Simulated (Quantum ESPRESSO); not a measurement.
# ZnS (F-43m): phonons under pressure, with a fit

How do the zone-centre modes of ZnS (F-43m) shift under hydrostatic pressure?

Main program and level: Quantum ESPRESSO 7.5; DFT LDA, scalar-relativistic, plane waves, PseudoDojo norm-conserving pseudopotentials.

The database entry behind the starting cell differs from later determinations by our own check (about 0.1 % short), so it need not match the best structure at ambient conditions.

### 1. The relaxed structure

The structure is cubic, space group F-43m (No. 216). Conventional cell: a = 5.298 Å, b = 5.298 Å, c = 5.298 Å, α = 90.00°, β = 90.00°, γ = 90.00°. Nearest to Zn lie 4 S at 2.29 Å. S has 4 Zn at 2.29 Å nearest. Farther neighbours and most contacts between anions are not listed.

As a file:

```xyz
2
Lattice="-2.6488 0.0000 2.6488 0.0000 2.6488 2.6488 -2.6488 2.6488 0.0000" Properties=species:S:1:pos:R:3 pbc="T T T"
Zn   -1.3244    1.3244    1.3244
S     0.0000    0.0000    0.0000
```

This is the cell after its relaxation at this level of theory, not the database cell from which that began.

### 2. Runs at several pressures

At each target pressure cell and atoms are relaxed, then the response at Γ is solved (no LO-TO term, no sum rule). Modes are followed by their symmetry labels, the optical ones numbered from below. Cutoff 92 Ry, k mesh 8×8×8. The relaxations use a cutoff a fifth higher.

From the response at 20 GPa:

Output:

```text
[banners, grids, parts of the stress and lines that vanish by symmetry left out]
Program PHONON v.7.5
     Reading xml data from directory:

[...]
Exchange-correlation= PW
                           (   1   4   0   0   0   0   0)
[...]
kinetic-energy cut-off    =      92.0000  Ry
     charge density cut-off    =     368.0000  Ry
     convergence threshold     =      1.0E-18
[...]
Exchange-correlation= PW
                           (   1   4   0   0   0   0   0)
[...]
q = (   0.0000000   0.0000000   0.0000000 )
     25 Sym.Ops. (with q -> -q+G )
     G cutoff =  419.0380  (  25509 G-vectors)     FFT grid: ( 45, 45, 45)
     number of k points=    29
[...]
Mode symmetry, T_d (-43m)  point group:
[...]
Dielectric constant
[...]
End of electric fields calculation
          Dielectric constant in cartesian axis
          (       6.403698618      -0.000000000      -0.000000000 )
          (      -0.000000000       6.403698618      -0.000000000 )
          (      -0.000000000      -0.000000000       6.403698618 )
          Effective charges (d Force / dE) in cartesian axis without acoustic sum rule applied (asr)
           atom    1  Zn    Mean Z*:        1.66286
      Ex  (        1.66286        0.00000        0.00000 )
      Ey  (        0.00000        1.66286       -0.00000 )
      Ez  (        0.00000       -0.00000        1.66286 )
           atom    2  S     Mean Z*:       -1.68486
      Ex  (       -1.68486        0.00000        0.00000 )
      Ey  (        0.00000       -1.68486       -0.00000 )
      Ez  (       -0.00000       -0.00000       -1.68486 )
          Effective charges Sum: Mean:       -0.02200
[...]
Effective charges (d Force / dE) in cartesian axis with asr applied:
           atom    1  Zn    Mean Z*:        1.67386
[...]
atom    2  S     Mean Z*:       -1.67386
[...]
Representation #   1 modes #   1   2   3
[...]
End of self-consistent calculation
     Convergence has been achieved
     Representation #   2 modes #   4   5   6
[...]
End of self-consistent calculation
     Convergence has been achieved
[...]
Dielectric constant in cartesian axis
          (       6.403698618      -0.000000000      -0.000000000 )
          (      -0.000000000       6.403698618      -0.000000000 )
          (      -0.000000000      -0.000000000       6.403698618 )
          Effective charges (d Force / dE) in cartesian axis without acoustic sum rule applied (asr)
           atom    1  Zn    Mean Z*:        1.66286
      Ex  (        1.66286        0.00000        0.00000 )
      Ey  (        0.00000        1.66286       -0.00000 )
      Ez  (        0.00000       -0.00000        1.66286 )
           atom    2  S     Mean Z*:       -1.68486
      Ex  (       -1.68486        0.00000        0.00000 )
      Ey  (        0.00000       -1.68486       -0.00000 )
      Ez  (       -0.00000       -0.00000       -1.68486 )
          Effective charges Sum: Mean:       -0.02200
[...]
Effective charges (d Force / dE) in cartesian axis with asr applied:
           atom    1  Zn    Mean Z*:        1.67386
[...]
atom    2  S     Mean Z*:       -1.67386
[...]
q = (    0.000000000   0.000000000   0.000000000 )
[...]
freq (    1) =       0.058960 [THz] =       1.966705 [cm-1]
     freq (    2) =       0.058960 [THz] =       1.966705 [cm-1]
     freq (    3) =       0.058960 [THz] =       1.966705 [cm-1]
     freq (    4) =      11.390103 [THz] =     379.932930 [cm-1]
     freq (    5) =      11.390103 [THz] =     379.932930 [cm-1]
     freq (    6) =      11.390103 [THz] =     379.932930 [cm-1]
[...]
Mode symmetry, T_d (-43m)  point group:
     freq (   1-   3) =          2.0  [cm-1]   --> T_2  G_15 P_4   I+R
     freq (   4-   6) =        379.9  [cm-1]   --> T_2  G_15 P_4   I+R

   JOB DONE.
```

The run near 0.0 GPa is held back.

```
pressure (GPa)  volume (Å³/atom)  T2 (cm⁻¹)
         -4.00            19.593     264.99
          0.00            18.583          ?
          3.99            17.807     313.19
          8.00            17.177     332.44
         12.00            16.648     349.69
         16.00            16.191     365.42
         20.00            15.791     379.93
```

### 3. The fit

With u = ln(V/V₀), counted from the first relaxed cell, a cubic through P(u) has the slope −B at u = 0, which gives B = 85 GPa. Polynomials ln ω = ln ω₀ − γ u + c u² + d u³ through the other rows give γ, and the pressure coefficient is dω/dP = γ ω₀ / B. The held-back run has u = 0.0000.

```
mode  ω₀ (cm⁻¹)      γ      c     d  dω/dP (cm⁻¹/GPa)  secant from -4 to 8 GPa  predicted at 0.0 GPa
  T2      291.2  1.740  -0.74  -0.6              5.96                     5.62                 291.2
```

### 4. The run that was held back

Output:

```text
[banners, grids, parts of the stress and lines that vanish by symmetry left out]
[banner, memory and clock lines left out]
Program PHONON v.7.5

[...]
Exchange-correlation= PW
                           (   1   4   0   0   0   0   0)
[...]
kinetic-energy cut-off    =      92.0000  Ry
     charge density cut-off    =     368.0000  Ry
     convergence threshold     =      1.0E-18
[...]
Exchange-correlation= PW
                           (   1   4   0   0   0   0   0)
[...]
q = (   0.0000000   0.0000000   0.0000000 )
     25 Sym.Ops. (with q -> -q+G )
     G cutoff =  467.0898  (  29939 G-vectors)     FFT grid: ( 45, 45, 45)
     number of k points=    29
[...]
Mode symmetry, T_d (-43m)  point group:
[...]
Dielectric constant
[...]
End of electric fields calculation
          Dielectric constant in cartesian axis
          (       6.348391274      -0.000000000       0.000000000 )
          (       0.000000000       6.348391274      -0.000000000 )
          (      -0.000000000      -0.000000000       6.348391274 )
          Effective charges (d Force / dE) in cartesian axis without acoustic sum rule applied (asr)
           atom    1  Zn    Mean Z*:        1.90971
      Ex  (        1.90971        0.00000       -0.00000 )
      Ey  (       -0.00000        1.90971       -0.00000 )
      Ez  (        0.00000       -0.00000        1.90971 )
           atom    2  S     Mean Z*:       -1.92898
      Ex  (       -1.92898        0.00000        0.00000 )
      Ey  (        0.00000       -1.92898        0.00000 )
      Ez  (        0.00000        0.00000       -1.92898 )
[...]
Representation #   1 modes #   1   2   3
[...]
End of self-consistent calculation
     Convergence has been achieved
     Representation #   2 modes #   4   5   6
[...]
End of self-consistent calculation
     Convergence has been achieved
[...]
Dielectric constant in cartesian axis
          (       6.348391274      -0.000000000       0.000000000 )
          (       0.000000000       6.348391274      -0.000000000 )
          (      -0.000000000      -0.000000000       6.348391274 )
          Effective charges (d Force / dE) in cartesian axis without acoustic sum rule applied (asr)
           atom    1  Zn    Mean Z*:        1.90971
      Ex  (        1.90971        0.00000       -0.00000 )
      Ey  (       -0.00000        1.90971       -0.00000 )
      Ez  (        0.00000       -0.00000        1.90971 )
           atom    2  S     Mean Z*:       -1.92898
      Ex  (       -1.92898        0.00000        0.00000 )
      Ey  (        0.00000       -1.92898        0.00000 )
      Ez  (        0.00000        0.00000       -1.92898 )
          Effective charges Sum: Mean:       -0.01927
[...]
Effective charges (d Force / dE) in cartesian axis with asr applied:
           atom    1  Zn    Mean Z*:        1.91935
[...]
atom    2  S     Mean Z*:       -1.91935
[...]
q = (    0.000000000   0.000000000   0.000000000 )
[...]
freq (    1) =       0.092116 [THz] =       3.072662 [cm-1]
     freq (    2) =       0.092116 [THz] =       3.072662 [cm-1]
     freq (    3) =       0.092116 [THz] =       3.072662 [cm-1]
     freq (    4) =       8.729709 [THz] =     291.191759 [cm-1]
     freq (    5) =       8.729709 [THz] =     291.191759 [cm-1]
     freq (    6) =       8.729709 [THz] =     291.191759 [cm-1]
[...]
Mode symmetry, T_d (-43m)  point group:
     freq (   1-   3) =          3.1  [cm-1]   --> T_2  G_15 P_4   I+R
     freq (   4-   6) =        291.2  [cm-1]   --> T_2  G_15 P_4   I+R
```

It gives 291.19 (T2) cm⁻¹; the miss is 0.03 cm⁻¹.

### 5. Summary of results

```
pressure coefficient of T2 : 5.96 cm⁻¹/GPa
bulk modulus               : 85.0 GPa
```

The T2 mode of ZnS (F-43m) shifts by 6.0 cm⁻¹ a GPa at zero pressure. These are harmonic values at zero temperature for the structure held in this symmetry; a run at Γ can't show instabilities elsewhere in the zone, and a change of phase was not looked for.

Measured cost of this study's runs, whether or not they are used above (LDA, ZnS, 2 atoms, k-mesh 8×8×8, cutoff 92 Ry), all on 8 MPI ranks of Arm Neoverse V2, shared host:

| program | run | runs | wall time |
| --- | --- | --- | --- |
| Quantum ESPRESSO's pw.x | SCF | 7 | 4.9 to 5.5 s each |
| Quantum ESPRESSO's ph.x | phonons by linear response | 7 | 2.3 to 2.5 min each |

Each time is that of one step. Some steps read the files of earlier runs, which need not all be listed here.

[Host names and launcher messages were left out of these logs when they were recorded.]

[Logs are printed without paths, hosts, clocks, repeated set-up lines and the standing remarks that a program may print on its own settings, such as how far it seeks lower states.]

[Hosts, paths, dates, database ids (printed as entryN), source tags and the programs' standing remarks are cut or masked in the printed files.]
